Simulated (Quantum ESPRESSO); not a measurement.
# BaO (Fm-3m): the LO frequency by hand

How high does the longitudinal optical mode of BaO (Fm-3m) lie, given the transverse one, the Born charge and ε∞?

Method: DFT LDA, scalar-relativistic, plane waves, PseudoDojo norm-conserving pseudopotentials, in Quantum ESPRESSO 7.5.

The database entry behind the starting cell differs from later determinations by our own check (0.1 to 0.3 % short, probably kX units), so it need not match the best structure at ambient conditions.

### 1. Set-up

The structure is cubic, space group Fm-3m (No. 225). The conventional cell has a = 5.442 Å, b = 5.442 Å, c = 5.442 Å, α = 90.00°, β = 90.00°, γ = 90.00°. Ba has 6 O at 2.72 Å nearest. Nearest to O lie 6 Ba at 2.72 Å. Farther neighbours and most contacts between anions are not listed.

This is the cell after its relaxation at this level of theory, not the database cell from which that began.

### 2. What the response run gave

A linear-response run on the relaxed cell, with the response to an electric field; only its zone-centre results are used. Cutoff 72 Ry, k mesh 8×8×8.

The log of the run:

```text
[banners, grids, parts of the stress and lines that vanish by symmetry left out]
Program PHONON v.7.5
     Reading xml data from directory:

[...]
Exchange-correlation= PW
                           (   1   4   0   0   0   0   0)
[...]
kinetic-energy cut-off    =      72.0000  Ry
     charge density cut-off    =     288.0000  Ry
     convergence threshold     =      1.0E-18
[...]
Exchange-correlation= PW
                           (   1   4   0   0   0   0   0)
[...]
q = (   0.0000000   0.0000000   0.0000000 )
     49 Sym.Ops. (with q -> -q+G )
     G cutoff =  385.8197  (  22371 G-vectors)     FFT grid: ( 40, 40, 40)
     number of k points=    29
[...]
Mode symmetry, O_h (m-3m)  point group:
[...]
Dielectric constant
[...]
End of electric fields calculation
          Dielectric constant in cartesian axis
          (       4.337995461       0.000000000       0.000000000 )
          (       0.000000000       4.337995461       0.000000000 )
          (       0.000000000       0.000000000       4.337995461 )
          Effective charges (d Force / dE) in cartesian axis without acoustic sum rule applied (asr)
           atom    1  Ba    Mean Z*:        2.80292
      Ex  (        2.80292        0.00000       -0.00000 )
      Ey  (        0.00000        2.80292       -0.00000 )
      Ez  (       -0.00000        0.00000        2.80292 )
           atom    2  O     Mean Z*:       -2.80406
      Ex  (       -2.80406       -0.00000        0.00000 )
      Ey  (        0.00000       -2.80406        0.00000 )
      Ez  (       -0.00000        0.00000       -2.80406 )
          Effective charges Sum: Mean:       -0.00115
[...]
Effective charges (d Force / dE) in cartesian axis with asr applied:
           atom    1  Ba    Mean Z*:        2.80349
[...]
atom    2  O     Mean Z*:       -2.80349
[...]
Representation #   1 modes #   1   2   3
[...]
End of self-consistent calculation
     Convergence has been achieved
     Representation #   2 modes #   4   5   6
[...]
End of self-consistent calculation
     Convergence has been achieved
[...]
Dielectric constant in cartesian axis
          (       4.337995461       0.000000000       0.000000000 )
          (       0.000000000       4.337995461       0.000000000 )
          (       0.000000000       0.000000000       4.337995461 )
          Effective charges (d Force / dE) in cartesian axis without acoustic sum rule applied (asr)
           atom    1  Ba    Mean Z*:        2.80292
      Ex  (        2.80292        0.00000       -0.00000 )
      Ey  (        0.00000        2.80292       -0.00000 )
      Ez  (       -0.00000        0.00000        2.80292 )
           atom    2  O     Mean Z*:       -2.80406
      Ex  (       -2.80406       -0.00000        0.00000 )
      Ey  (        0.00000       -2.80406        0.00000 )
      Ez  (       -0.00000        0.00000       -2.80406 )
          Effective charges Sum: Mean:       -0.00115
[...]
Effective charges (d Force / dE) in cartesian axis with asr applied:
           atom    1  Ba    Mean Z*:        2.80349
[...]
atom    2  O     Mean Z*:       -2.80349
[...]
q = (    0.000000000   0.000000000   0.000000000 )
[...]
freq (    1) =      -0.005507 [THz] =      -0.183685 [cm-1]
     freq (    2) =      -0.005507 [THz] =      -0.183685 [cm-1]
     freq (    3) =      -0.005507 [THz] =      -0.183685 [cm-1]
     freq (    4) =       3.024760 [THz] =     100.895120 [cm-1]
     freq (    5) =       3.024760 [THz] =     100.895120 [cm-1]
     freq (    6) =       3.024760 [THz] =     100.895120 [cm-1]
[...]
Mode symmetry, O_h (m-3m)  point group:
     freq (   1-   3) =         -0.2  [cm-1]   --> T_1u G_15  G_4- I
     freq (   4-   6) =        100.9  [cm-1]   --> T_1u G_15  G_4- I

   JOB DONE.
```

```
                       quantity    value
             cell volume Ω (Å³)   40.301
                 mass of Ba (u)  137.327
                  mass of O (u)   15.999
     Born charge of Ba, raw (e)    2.803
      Born charge of O, raw (e)   -2.804
                             ε∞    4.338
ω(TO) after the sum rule (cm⁻¹)    100.9
```

### 3. The calculation

The charges must sum to zero over the cell; taking off their mean, -0.001 e, leaves Z* = 2.803 e on Ba. In the polar mode Ba moves against O, so the reduced mass is μ = 137.33 × 16.00 / 153.33 = 14.330 u.

A longitudinal wave builds up a field that adds to the restoring force: ω(LO)² = ω(TO)² + 4π Z*² / (μ Ω ε∞), in Hartree atomic units. With μ = 26121 electron masses and Ω = 271.96 bohr³ the second term is 3.2049e-06 Ha², or 154378 cm⁻² (1 Ha = 219474.6 cm⁻¹).

So ω(LO) = √(10181 + 154378) = 405.7 cm⁻¹, and by the Lyddane-Sachs-Teller relation ε₀ = ε∞ (ω(LO)/ω(TO))² = 70.12.

### 4. Check against the program

The analysis program adds the same non-analytic term to the full matrix, here for q along (1 0 0).

The log of the run:

```text
[banner, memory and clock lines left out]
Program DYNMAT v.7.5

     Reading Dynamical Matrix from file g.dyn
     ...Force constants read
     ...epsilon and Z* read

     Polarizability (A^3 units)
     multiply by 0.473336 for Clausius-Mossotti correction
        10.705123    0.000000    0.000000
         0.000000   10.705123    0.000000
         0.000000    0.000000   10.705123

     IR activities are in (D/A)^2/amu units

# mode   [cm-1]    [THz]      IR
    1     -0.00   -0.0000    0.0000
    2      0.00    0.0000    0.0000
    3      0.00    0.0000    0.0000
    4    100.90    3.0249   12.6542
    5    100.90    3.0249   12.6542
    6    405.66   12.1613   12.6542
```

ε₀ comes from the program's run without a direction of q.

```
    quantity  by hand  program
ω(LO) (cm⁻¹)    405.7    405.7
          ε₀    70.12    70.12
```

### 5. What came out

```
TO mode                    : 100.9 cm⁻¹
LO mode                    : 405.7 cm⁻¹
static dielectric constant : 70.12
```

The LO mode of BaO (Fm-3m) lies at 406 cm⁻¹, 305 cm⁻¹ above the TO mode; the formula meets the program within 0.1 cm⁻¹, as it must for a cubic crystal with one polar mode. ω(LO)² − ω(TO)² goes with Z*²/ε∞: an error of 5 % in ε∞ would move the LO mode by 9.2 cm⁻¹, and semilocal functionals tend to overestimate ε∞. These are harmonic values at zero temperature, at the volume of this functional, for the structure held cubic; stability elsewhere in the zone is no part of this calculation.

Measured cost of this study's runs, whether or not they are used above (LDA, BaO, 2 atoms, k-mesh 8×8×8, cutoff 72 Ry), on shared hosts:

| program | run | hardware | runs | wall time |
| --- | --- | --- | --- | --- |
| Quantum ESPRESSO's pw.x | SCF | 4 MPI ranks of Arm Neoverse V2 | 1 | 5.4 s |
| Quantum ESPRESSO's ph.x | phonons by linear response | 4 MPI ranks of Arm Neoverse V2 | 1 | 70 s |
| Quantum ESPRESSO's dynmat.x | zone-centre modes, IR and Raman | 1 thread of Arm Neoverse V2 | 2 | 0.47 s each |

Each time is that of one step. Some steps read the files of earlier runs, which need not all be listed here.

[Host names and launcher messages were left out of these logs when they were recorded.]

[Logs are printed without paths, hosts, clocks, repeated set-up lines and the standing remarks that a program may print on its own settings, such as how far it seeks lower states.]

[Hosts, paths, dates, database ids (printed as entryN), source tags and the programs' standing remarks are cut or masked in the printed files.]
